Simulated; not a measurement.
# NiF3: parallel and opposed starts

Does NiF3 prefer parallel or opposed moments?

Main program and level: unnamed code; LDA with U = 6 eV on Ni d; plane-wave spin-polarised DFT, collinear, default PAW files, self-consistent single point.

**1. Set-up**

Symmetry: P-1, No. 2, triclinic system. Conventional cell: a = 3.218 Å, b = 5.290 Å, c = 7.676 Å, α = 107.77°, β = 98.93°, γ = 90.36°. Nearest to Ni lie 6 F at 2.01 to 2.08 Å. Nearest to Ni lie 6 F at 2.02 to 2.08 Å. Nearest to F lie 3 Ni at 2.01 to 2.08 Å. Nearest to F lie 1 F at 1.47 Å. F has 3 Ni at 2.02 to 2.08 Å nearest. Farther neighbours and most contacts between anions are not listed.

**2. Order 1, typed as ferro ++**

A self-consistent run from these starting moments shows which magnetic state they lead to.

All moments start parallel, the simplest order.

input.yaml

```yaml
crystal:
  lattice:
    - [3.2176451714, 0.0, 0.0]
    - [-0.0329965736, 5.2895737318, 0.0]
    - [-1.1913428882, -2.3500417053, 7.2093084197]
  atoms:
    - { symbol: Ni, position: [0.0, 0.0, 0.0], spin: 2.0 }
    - { symbol: Ni, position: [0.5, 0.5, 0.0], spin: 2.0 }
    - { symbol: F, position: [0.054162, 0.393979, 0.131981] }
    - { symbol: F, position: [0.771843, 0.484962, 0.467063] }
    - { symbol: F, position: [0.450328, 0.1046, 0.864563] }
    - { symbol: F, position: [0.945838, 0.606021, 0.868019] }
    - { symbol: F, position: [0.228157, 0.515038, 0.532937] }
    - { symbol: F, position: [0.549672, 0.8954, 0.135437] }
magnetization:
  spin_polarized: true
kpoints:
  mp_grid: { grid: [8, 6, 4] }
hamiltonian:
  xc: lda
  hubbard:
    sites: [{ species: Ni, l: d, u_eff: 6.0 }]
    projectors: ortho-atomic
scf:
  occupations: { method: fermi_dirac, width: 0.1 }
checkpoint:
  write: ground.run
  compress: false
  write_wavefunctions: false
  write_every: 100000
```

Launch:

```console
$ dft run input.yaml --threads 4 --pin off --max-ram 8192MiB --backend cpu --events-out ev --progress --plain --runs-dir out
```

Numbers of over 12 decimals in the logs are rounded to 6 here.

Log:

```text
Engine: dft, aarch64-unknown-linux-gnu
Pseudopotentials: kind: paw
Pseudopotential: Ni, paw, valence charge 18, recommended cutoff 420 eV (normal), Ni.paw
Pseudopotential: F, paw, valence charge 7, recommended cutoff 420 eV (normal), F.paw
Functional definition: SPW92
  exchange = slater_x
  correlation = pw_c
Crystal: 8 atoms, lattice volume = 122.702 Å³
Basis set: ecut = 420 eV, 2403 PW (Γ)
Bands: 50, of which v1, the nominal top of the filled ones, is band 39 counted from 1 (38 counted from 0)
Symmetry: 2 space group operations
Space group: P-1 (ITA 2), of the structure as read, at distance tolerance 5.0e-5 Å
Magnetic group: BNS 2.4 (UNI 4), of the structure as read, at distance tolerance 5.0e-5 Å
k-points: 100 of 192
Non-local potential: Ni, projectors of the file, l = 0: 3, l = 1: 2, l = 2: 3, l = 3: 1
Non-local potential: F, projectors of the file, l = 0: 2, l = 1: 2, l = 2: 1
PAW form: soft (Blöchl's): semilocal exchange-correlation on the pseudo side does not see the compensation charge
PAW frozen core: Ni, regenerated for the run's functional, and the local potential with it (the file was generated under x = pbe(κ = 0.804, μ = 0.219515), c = pbe(β = 0.066725))
PAW frozen core: F, regenerated for the run's functional, and the local potential with it (the file was generated under x = pbe(κ = 0.804, μ = 0.219515), c = pbe(β = 0.066725))
PAW one-centre angular grid: Ni, 590 points (default); XC on 64 Gauss nodes
PAW one-centre angular grid: F, 110 points (default); XC on 64 Gauss nodes
Starting moments: Σ|m| = 4 μB on 2 of 8 sites
Initial wavefunctions: pseudopotential atomic-orbital guess
Functional: x = slater, c = lda
SCF iter   1: F=—  HF=-16397.806542 eV  |F-HF|=—  |Δ(HF+E_count)|=         —  Δρ=3.84e-1 (↑2.15e-1 ↓3.84e-1)  dr2=7.12e2  dr2_m=1.58e1  M=0.277 μB ∫|m|=0.283 μB  β_m=0.30  ethr=3.10e-3  ⟨swp⟩=9.4  Hψ=48627  notcnv=0  defer=13
preconditioner: auto → none  [metal: Δε(μ)=0.010 eV  Ē_g=18.807 eV  σ=0.100 eV  W_gap=0.02  n_scr=40 (ndim 8)  ℏωp=26.4 eV  f_vac=0.317  D(μ)=3.76/eV (n_scr^D=22)  sad-step TF]
SCF iter   2: F=—  HF=-16314.921625 eV  |F-HF|=—  |Δ(HF+E_count)|=    8.29e1  Δρ=1.98e-1 (↑8.64e-2 ↓1.98e-1)  dr2=2.42e2  dr2_m=7.27e0  M=0.002 μB ∫|m|=0.215 μB  β_m=0.30  ethr=3.10e-3  ⟨swp⟩=4.0  Hψ=29776  notcnv=0  defer=433
preconditioner: auto → Resta (q_TF=auto, 2.530 Å⁻¹)  ε∞=3.9  [insulator: Δε(μ)=1.066 eV  Ē_g=15.631 eV  σ=0.100 eV  W_gap=0.99  n_scr=40 (ndim 8)  ℏωp=26.4 eV  f_vac=0.286  D(μ)=0.04/eV (n_scr^D=0)  ε∞_Penn≈3.9]
spin=Collinear: Resta preconditioning applied to the charge; magnetization (m = ρ↑ − ρ↓) channel mixes plain (no charge-response kernel on spin).
SCF iter   3: F=—  HF=-16328.350226 eV  |F-HF|=—  |Δ(HF+E_count)|=    1.34e1  Δρ=3.19e-1 (↑1.84e-1 ↓3.19e-1)  dr2=1.88e2  dr2_m=1.19e1  M=5.845 μB ∫|m|=5.850 μB  β_m=1.00  ethr=3.10e-3  ⟨swp⟩=5.5  Hψ=28967  notcnv=0  defer=611
SCF iter   4: F=—  HF=-16363.107735 eV  |F-HF|=—  |Δ(HF+E_count)|=    3.48e1  Δρ=4.11e-1 (↑1.71e-1 ↓4.11e-1)  dr2=3.94e2  dr2_m=2.92e1  M=0.001 μB ∫|m|=0.168 μB  β_m=0.30  ethr=3.10e-3  ⟨swp⟩=4.9  Hψ=34754  notcnv=0  defer=424
SCF iter   5: F=—  HF=-16308.101763 eV  |F-HF|=—  |Δ(HF+E_count)|=    5.50e1  Δρ=2.85e-1 (↑1.32e-1 ↓2.85e-1)  dr2=2.51e2  dr2_m=1.30e1  M=0.070 μB ∫|m|=0.121 μB  β_m=0.30  ethr=3.10e-3  ⟨swp⟩=4.4  Hψ=28600  notcnv=0  defer=599
SCF iter   6: F=—  HF=-16294.936256 eV  |F-HF|=—  |Δ(HF+E_count)|=    1.32e1  Δρ=9.08e-2 (↑5.41e-2 ↓9.08e-2)  dr2=1.48e1  dr2_m=7.26e-1  M=2.757 μB ∫|m|=2.762 μB  β_m=0.30  ethr=3.10e-3  ⟨swp⟩=5.5  Hψ=23483  notcnv=0  defer=561
SCF iter   7: F=—  HF=-16296.265334 eV  |F-HF|=—  |Δ(HF+E_count)|=    1.33e0  Δρ=6.98e-2 (↑6.29e-2 ↓6.98e-2)  dr2=9.96e0  dr2_m=6.03e-1  M=3.621 μB ∫|m|=3.629 μB  β_m=0.30  ethr=3.10e-3  ⟨swp⟩=4.0  Hψ=14331  notcnv=0  defer=440
SCF iter   8: F=—  HF=-16296.106526 eV  |F-HF|=—  |Δ(HF+E_count)|=   1.59e-1  Δρ=5.39e-2 (↑4.85e-2 ↓5.39e-2)  dr2=1.77e0  dr2_m=1.38e0  M=3.962 μB ∫|m|=3.986 μB  β_m=1.00  ethr=3.10e-3  ⟨swp⟩=3.1  Hψ=15192  notcnv=0  defer=455
SCF iter   9: F=—  HF=-16300.593951 eV  |F-HF|=—  |Δ(HF+E_count)|=    4.49e0  Δρ=1.70e-1 (↑7.10e-2 ↓1.70e-1)  dr2=7.40e1  dr2_m=4.38e0  M=2.318 μB ∫|m|=2.390 μB  β_m=0.30  ethr=2.27e-3  ⟨swp⟩=4.8  Hψ=23409  notcnv=0  defer=425
SCF iter  10: F=—  HF=-16297.721261 eV  |F-HF|=—  |Δ(HF+E_count)|=    2.87e0  Δρ=9.64e-2 (↑5.74e-2 ↓9.64e-2)  dr2=3.98e1  dr2_m=7.29e-1  M=2.628 μB ∫|m|=2.688 μB  β_m=0.30  ethr=2.27e-3  ⟨swp⟩=3.1  Hψ=21265  notcnv=0  defer=569
[...]
spin-set hold released at iteration 13 (site moments contracting): the magnetisation degrees of freedom join the quasi-Newton model from the next iteration; the mixer history was flushed
[...]
SCF iter  19: F=—  HF=-16298.700049 eV  |F-HF|=—  |Δ(HF+E_count)|=   3.18e-4  Δρ=5.91e-4 (↑3.25e-4 ↓5.91e-4)  dr2=5.84e-4  dr2_m=4.61e-5  M=4.000 μB ∫|m|=4.045 μB  β_m=0.76  ethr=1.26e-6  ⟨swp⟩=2.0  Hψ=17035  notcnv=0  defer=742
SCF iter  20: F=—  HF=-16298.700013 eV  |F-HF|=—  |Δ(HF+E_count)|=   3.59e-5  Δρ=2.98e-4 (↑2.11e-4 ↓2.98e-4)  dr2=1.21e-4  dr2_m=1.99e-5  M=4.000 μB ∫|m|=4.045 μB  β_m=0.75  ethr=7.48e-7  ⟨swp⟩=2.0  Hψ=16970  notcnv=0  defer=742
SCF iter  21: F=—  HF=-16298.700027 eV  |F-HF|=—  |Δ(HF+E_count)|=   1.40e-5  Δρ=1.23e-4 (↑4.69e-5 ↓1.23e-4)  dr2=1.10e-5  dr2_m=4.54e-6  M=4.000 μB ∫|m|=4.045 μB  β_m=0.87  ethr=1.55e-7  ⟨swp⟩=2.1  Hψ=14843  notcnv=0  defer=742
SCF iter  22: F=—  HF=-16298.700043 eV  |F-HF|=—  |Δ(HF+E_count)|=   1.60e-5  Δρ=6.03e-5 (↑3.87e-5 ↓6.03e-5)  dr2=5.36e-6  dr2_m=5.47e-7  M=4.000 μB ∫|m|=4.045 μB  β_m=0.91  ethr=1.42e-8  ⟨swp⟩=2.0  Hψ=17009  notcnv=0  defer=742
SCF iter  23: F=—  HF=-16298.700046 eV  |F-HF|=—  |Δ(HF+E_count)|=   2.52e-6  Δρ=2.93e-5 (↑1.82e-5 ↓2.93e-5)  dr2=1.53e-6  dr2_m=1.62e-7  M=4.000 μB ∫|m|=4.045 μB  β_m=0.96  ethr=6.87e-9  ⟨swp⟩=2.0  Hψ=16804  notcnv=0  defer=742
SCF iter  24: F=—  HF=-16298.700048 eV  |F-HF|=—  |Δ(HF+E_count)|=   1.99e-6  Δρ=2.65e-5 (↑2.14e-5 ↓2.65e-5)  dr2=1.33e-6  dr2_m=6.93e-8  M=4.000 μB ∫|m|=4.045 μB  β_m=0.91  ethr=1.96e-9  ⟨swp⟩=2.1  Hψ=16548  notcnv=0  defer=742
SCF iter  25: F=—  HF=-16298.700048 eV  |F-HF|=—  |Δ(HF+E_count)|=   8.65e-7  Δρ=1.69e-5 (↑7.59e-6 ↓1.69e-5)  dr2=3.05e-7  dr2_m=4.74e-8  M=4.000 μB ∫|m|=4.045 μB  β_m=0.96  ethr=1.70e-9  ⟨swp⟩=2.0  Hψ=15434  notcnv=0  defer=742
SCF iter  26: F=—  HF=-16298.700049 eV  |F-HF|=—  |Δ(HF+E_count)|=   8.02e-7  Δρ=1.29e-5 (↑7.43e-6 ↓1.29e-5)  dr2=2.01e-7  dr2_m=2.57e-8  M=4.000 μB ∫|m|=4.045 μB  β_m=0.98  ethr=3.91e-10  ⟨swp⟩=2.0  Hψ=17087  notcnv=0  defer=742
SCF iter  27: F=—  HF=-16298.700050 eV  |F-HF|=—  |Δ(HF+E_count)|=   4.14e-7  Δρ=1.22e-5 (↑8.58e-6 ↓1.22e-5)  dr2=2.16e-7  dr2_m=1.68e-8  M=4.000 μB ∫|m|=4.045 μB  β_m=0.99  ethr=2.58e-10  ⟨swp⟩=2.0  Hψ=16967  notcnv=0  defer=742
SCF iter  28: F=-16298.700050 eV  HF=-16298.700050 eV  |F-HF|=3.04e-8  |Δ(HF+E_count)|=   4.44e-7  Δρ=6.11e-6 (↑2.34e-6 ↓6.11e-6)  dr2=5.28e-8  dr2_m=7.12e-9  M=4.000 μB ∫|m|=4.045 μB  ethr=1.28e-10  ⟨swp⟩=2.0  Hψ=27413  notcnv=0
SCF 1 converged in 28 iterations: F = -16298.700050 eV  dr2 = 5.28e-8
  greatest PAW one-centre occupation: 1.003 electrons in one spin orbital (limit 2), on the Ni atom at site 0 (counted from 0), in its partial waves of l = 1
SCF converged after 28 iterations
Magnetization: 3.9999 μB (41.0000 up, 37.0000 down)
Absolute magnetization: 4.0418 μB (∫|ρ↑−ρ↓|, with the PAW one-centre terms)
Spin contamination: 0.0030 ħ² per cell (⟨S²⟩ above its minimum at these occupations)
Per-site moments (μB) at R_I (Å): [(1.724650, 0.830324), (1.727116, 0.835032), (0.095877, 0.830324), (0.000324444, 0.605445), (0.097112, 0.835032), (0.095877, 0.830324), (0.000324444, 0.605445), (0.097112, 0.835032)]
Free energy (F): -16298.700050 eV
Harris-Foulkes:  -16298.700050 eV  (|F-HF|=3.04e-8)
Internal energy: -16298.699793 eV  (E = F + TS)
E sigma→0 (E₀):  -16298.699921 eV
Entropy (-TS):   -0.000257 eV (-0.032 meV/atom)
Fermi energy:    0.517143 eV
--- Per-component energies (eV) ---
  E_band       = -1551.728166
  E_kinetic    = 1763.600036
  E_local      = -18517.844043  (includes V_loc(G=0)·N_el)
  E_nonlocal   = 1742.549246
  E_hartree    = 7880.810915
  E_xc         = -623.493957
  E_vxc        = -806.880531  (∫ρ·V_xc dr)
  E_hubbard    = 1.356679  (on-site DFT+U / exact-exchange correction)
  E_vhub       = -46.692480  (the Hubbard potential's part of the band-sum identity)
  E_paw        = -4248.536148  (= ΣΔE_a)
  E_vpaw       = -1448.087503  (= ΣTr[D̂ρ^β])
  E_aug_tail   = 0.013292  (compensation charges beyond the density's cutoff)
  E_ewald      = -4298.703564
  E_core_change = 1.547751  (= ΣΔE_core)
  E_smearing   = -0.000257  (= −TS)
  E_closure    = -0.000000  (closes the sum)
  Σ components = -16298.700050   (vs F -16298.700050, Δ=0.00e0)
Occupation matrices written to <dir>
```

The job ended after 43 s (4 threads of Arm Neoverse V2, shared host; peak memory 1.2 GiB; 2.8 min of CPU time).

Site moment by atom:

```tsv
atom	site moment (μB)
Ni1	1.72
Ni2	1.73
F3	0.10
F4	0.00
F5	0.10
F6	0.10
F7	0.00
F8	0.10
```

The run ends ferromagnetic, with moments up to 1.73 μB.

**3. Order 2, typed as antiferro +−**

Opposed moments come next; the k mesh has the same density, so that energies compare.

To compare like with like, the orbital state of the lowest run so far is carried over.

input.yaml

```yaml
crystal:
  lattice:
    - [3.2176451714, 0.0, 0.0]
    - [-0.0329965736, 5.2895737318, 0.0]
    - [-1.1913428882, -2.3500417053, 7.2093084197]
  atoms:
    - { symbol: Ni, position: [0.0, 0.0, 0.0], spin: 2.0 }
    - { symbol: Ni, position: [0.5, 0.5, 0.0], spin: -2.0 }
    - { symbol: F, position: [0.054162, 0.393979, 0.131981] }
    - { symbol: F, position: [0.771843, 0.484962, 0.467063] }
    - { symbol: F, position: [0.450328, 0.1046, 0.864563] }
    - { symbol: F, position: [0.945838, 0.606021, 0.868019] }
    - { symbol: F, position: [0.228157, 0.515038, 0.532937] }
    - { symbol: F, position: [0.549672, 0.8954, 0.135437] }
magnetization:
  spin_polarized: true
kpoints:
  mp_grid: { grid: [8, 6, 4] }
hamiltonian:
  xc: lda
  hubbard:
    occupation_matrices:
      a0_more:
        matrix:
          - [0.998, 0.0, 0.0, 0.0, 0.0]
          - [0.0, 0.998, 0.0, 0.0, 0.0]
          - [0.0, 0.0, 0.998, 0.0, 0.0]
          - [0.0, 0.0, 0.0, 0.998, 0.0]
          - [0.0, 0.0, 0.0, 0.0, 0.998]
      a0_less:
        matrix:
          - [0.9974, -0.0007, -0.0079, -0.0066, -0.0005]
          - [-0.0007, 0.4432, -0.0007, -0.0006, -0.4268]
          - [-0.0079, -0.0007, 0.4965, -0.4286, 0.0012]
          - [-0.0066, -0.0006, -0.4286, 0.6317, 0.0011]
          - [-0.0005, -0.4268, 0.0012, 0.0011, 0.6696]
      a1_more:
        matrix:
          - [0.998, 0.0, 0.0, 0.0, 0.0]
          - [0.0, 0.998, 0.0, 0.0, 0.0]
          - [0.0, 0.0, 0.998, 0.0, 0.0]
          - [0.0, 0.0, 0.0, 0.998, 0.0]
          - [0.0, 0.0, 0.0, 0.0, 0.998]
      a1_less:
        matrix:
          - [0.9973, 0.0002, 0.0053, 0.0048, 0.0002]
          - [0.0002, 0.4554, 0.0032, 0.0098, -0.4289]
          - [0.0053, 0.0032, 0.4892, -0.4276, -0.0066]
          - [0.0048, 0.0098, -0.4276, 0.6384, 0.0001]
          - [0.0002, -0.4289, -0.0066, 0.0001, 0.6588]
    sites:
      - { site: 0, l: d, u_eff: 6.0, starting_ns: [{ spin: up, occupation_matrix: a0_more }, { spin: down, occupation_matrix: a0_less }] }
      - { site: 1, l: d, u_eff: 6.0, starting_ns: [{ spin: up, occupation_matrix: a1_less }, { spin: down, occupation_matrix: a1_more }] }
    projectors: ortho-atomic
scf:
  occupations: { method: fermi_dirac, width: 0.1 }
  lower_state_search: "off"
checkpoint:
  write: ground.run
  compress: false
  write_wavefunctions: false
  write_every: 100000
```

Log:

```text
[...]
Crystal: 8 atoms, lattice volume = 122.702 Å³
Basis set: ecut = 420 eV, 2403 PW (Γ)
Bands: 50, of which v1, the nominal top of the filled ones, is band 39 counted from 1 (38 counted from 0)
Symmetry: 2 space group operations
[...]
k-points: 100 of 192
[...]
Starting moments: Σ|m| = 4 μB on 2 of 8 sites
Starting magnetic order: compensated ferrimagnet; no operation exchanges its spin sublattices
[...]
SCF iter   1: F=—  HF=-16393.377083 eV  |F-HF|=—  |Δ(HF+E_count)|=         —  Δρ=3.11e-1 (↑3.11e-1 ↓3.11e-1)  dr2=7.08e2  dr2_m=1.57e1  M=0.020 μB ∫|m|=0.312 μB  β_m=0.30  ethr=3.10e-3  ⟨swp⟩=9.0  Hψ=47918  notcnv=0  defer=140
[...]
SCF iter  20: F=-16298.695619 eV  HF=-16298.695619 eV  |F-HF|=2.05e-9  |Δ(HF+E_count)|=   5.49e-8  Δρ=6.98e-6 (↑3.64e-6 ↓6.98e-6)  dr2=2.49e-8  dr2_m=2.27e-8  M=0.000 μB ∫|m|=3.882 μB  ethr=1.28e-10  ⟨swp⟩=2.0  Hψ=26304  notcnv=0
SCF 1 converged in 20 iterations: F = -16298.695619 eV  dr2 = 2.49e-8
[...]
SCF converged after 20 iterations
Magnetization: 0.0000 μB (39.0000 up, 39.0000 down)
Absolute magnetization: 3.8879 μB (∫|ρ↑−ρ↓|, with the PAW one-centre terms)
[...]
Per-site moments (μB) at R_I (Å): [(1.725547, 0.830324), (-1.728061, 0.835032), (-0.030249, 0.830324), (-0.000290824, 0.605445), (0.030195, 0.835032), (-0.030249, 0.830324), (-0.000290824, 0.605445), (0.030195, 0.835032)]
Free energy (F): -16298.695619 eV
[...]
Internal energy: -16298.695347 eV  (E = F + TS)
E sigma→0 (E₀):  -16298.695483 eV
Entropy (-TS):   -0.000272 eV (-0.034 meV/atom)
Fermi energy:    0.523746 eV
[...]
--- Specified on-site occupations, and those of the state reported ---
  electrons in the specified blocks: 16.4575 specified, 16.4656 found
  site 0 (l=d) ↑: largest change of an orbital's occupation 0.0014; electrons 4.9900 specified, 4.9946 found; spectral distance 0.0023
  site 1 (l=d) ↓: largest change of an orbital's occupation 0.0014; electrons 4.9900 specified, 4.9944 found; spectral distance 0.0022
[...]
Occupation matrices written to <dir>
```

It took 32 s on 4 threads; peak memory 1.2 GiB.

Site moment by atom:

```tsv
atom	site moment (μB)
Ni1	1.73
Ni2	-1.73
F3	-0.03
F4	0.00
F5	0.03
F6	-0.03
F7	0.00
F8	0.03
```

The run ends antiferromagnetic, with moments up to 1.73 μB, 0.554 meV an atom above the first run in free energy.

**4. Start 3: antiferro q=(0,1/2,0) +−+−**

Wavevectors q are in fractions of the reciprocal vectors of the first cell as typed.

To compare like with like, the orbital state of the lowest run so far is carried over.

The cell is doubled to 16 atoms to hold this order.

input.yaml

```yaml
crystal:
  lattice:
    - [3.2176451714, 0.0, 0.0]
    - [-0.0659931472, 10.5791474636, 0.0]
    - [-1.1913428882, -2.3500417053, 7.2093084197]
  atoms:
    - { symbol: Ni, position: [0.0, 0.0, 0.0], spin: 2.0 }
    - { symbol: Ni, position: [0.0, 0.5, 0.0], spin: -2.0 }
    - { symbol: Ni, position: [0.5, 0.25, 0.0], spin: 2.0 }
    - { symbol: Ni, position: [0.5, 0.75, 0.0], spin: -2.0 }
    - { symbol: F, position: [0.054162, 0.1969895, 0.131981] }
    - { symbol: F, position: [0.054162, 0.6969895, 0.131981] }
    - { symbol: F, position: [0.771843, 0.242481, 0.467063] }
    - { symbol: F, position: [0.771843, 0.742481, 0.467063] }
    - { symbol: F, position: [0.450328, 0.0523, 0.864563] }
    - { symbol: F, position: [0.450328, 0.5523, 0.864563] }
    - { symbol: F, position: [0.945838, 0.3030105, 0.868019] }
    - { symbol: F, position: [0.945838, 0.8030105, 0.868019] }
    - { symbol: F, position: [0.228157, 0.257519, 0.532937] }
    - { symbol: F, position: [0.228157, 0.757519, 0.532937] }
    - { symbol: F, position: [0.549672, 0.4477, 0.135437] }
    - { symbol: F, position: [0.549672, 0.9477, 0.135437] }
magnetization:
  spin_polarized: true
kpoints:
  mp_grid: { grid: [8, 3, 4] }
hamiltonian:
  xc: lda
  hubbard:
    occupation_matrices:
      a0_more:
        matrix:
          - [0.998, 0.0, 0.0, 0.0, 0.0]
          - [0.0, 0.998, 0.0, 0.0, 0.0]
          - [0.0, 0.0, 0.998, 0.0, 0.0]
          - [0.0, 0.0, 0.0, 0.998, 0.0]
          - [0.0, 0.0, 0.0, 0.0, 0.998]
      a0_less:
        matrix:
          - [0.9974, -0.0007, -0.0079, -0.0066, -0.0005]
          - [-0.0007, 0.4432, -0.0007, -0.0006, -0.4268]
          - [-0.0079, -0.0007, 0.4965, -0.4286, 0.0012]
          - [-0.0066, -0.0006, -0.4286, 0.6317, 0.0011]
          - [-0.0005, -0.4268, 0.0012, 0.0011, 0.6696]
      a1_more:
        matrix:
          - [0.998, 0.0, 0.0, 0.0, 0.0]
          - [0.0, 0.998, 0.0, 0.0, 0.0]
          - [0.0, 0.0, 0.998, 0.0, 0.0]
          - [0.0, 0.0, 0.0, 0.998, 0.0]
          - [0.0, 0.0, 0.0, 0.0, 0.998]
      a1_less:
        matrix:
          - [0.9973, 0.0002, 0.0053, 0.0048, 0.0002]
          - [0.0002, 0.4554, 0.0032, 0.0098, -0.4289]
          - [0.0053, 0.0032, 0.4892, -0.4276, -0.0066]
          - [0.0048, 0.0098, -0.4276, 0.6384, 0.0001]
          - [0.0002, -0.4289, -0.0066, 0.0001, 0.6588]
    sites:
      - { site: 0, l: d, u_eff: 6.0, starting_ns: [{ spin: up, occupation_matrix: a0_more }, { spin: down, occupation_matrix: a0_less }] }
      - { site: 1, l: d, u_eff: 6.0, starting_ns: [{ spin: up, occupation_matrix: a0_less }, { spin: down, occupation_matrix: a0_more }] }
      - { site: 2, l: d, u_eff: 6.0, starting_ns: [{ spin: up, occupation_matrix: a1_more }, { spin: down, occupation_matrix: a1_less }] }
      - { site: 3, l: d, u_eff: 6.0, starting_ns: [{ spin: up, occupation_matrix: a1_less }, { spin: down, occupation_matrix: a1_more }] }
    projectors: ortho-atomic
scf:
  occupations: { method: fermi_dirac, width: 0.1 }
  lower_state_search: "off"
checkpoint:
  write: ground.run
  compress: false
  write_wavefunctions: false
  write_every: 100000
```

Log:

```text
[...]
Crystal: 16 atoms, lattice volume = 245.404 Å³
Basis set: ecut = 420 eV, 4811 PW (Γ)
Bands: 99, of which v1, the nominal top of the filled ones, is band 78 counted from 1 (77 counted from 0)
Symmetry: 1 space group operations
[...]
k-points: 50 of 96 (time reversal used)
[...]
Starting moments: Σ|m| = 8 μB on 4 of 16 sites
[...]
Free energy (F): -32597.397154 eV
[...]
Internal energy: -32597.396657 eV  (E = F + TS)
E sigma→0 (E₀):  -32597.396906 eV
Entropy (-TS):   -0.000498 eV (-0.031 meV/atom)
Fermi energy:    0.512862 eV
[...]
--- Specified on-site occupations, and those of the state reported ---
  electrons in the specified blocks: 32.9150 specified, 32.9347 found
[...]
Occupation matrices written to <dir>
[key lines of the parts left out:]
SCF converged after 22 iterations
Magnetization: 0.0000 μB (78.0000 up, 78.0000 down)
```

It took 62 s on 4 threads; peak memory 1.9 GiB; 4.1 min of CPU time.

Site moment by atom:

```tsv
atom	site moment (μB)
Ni1	1.72
Ni2	-1.72
Ni3	1.73
Ni4	-1.73
F5	0.10
F6	-0.10
F7	0.00
F8	0.00
F9	0.10
F10	-0.10
F11	0.03
F12	-0.03
F13	0.00
F14	0.00
F15	-0.03
F16	0.03
```

The run ends antiferromagnetic, with moments up to 1.73 μB, 0.184 meV an atom above the first run in free energy.

(Part 1 of 3 ends here.)

[Logs and program files are shortened in this print: banners, set-up blocks, solver, clock and traceback lines can be left out without a mark of their own.]

[Logs are printed without paths, hosts, clocks, repeated set-up lines and the standing remarks that a program may print on its own settings, such as how far it seeks lower states.]

[Hosts, paths, dates, database ids (printed as entryN), source tags and the programs' standing remarks are cut or masked in the printed files.]

[Where a cell is said to come from a database of computed structures, the database is the Materials Project.]
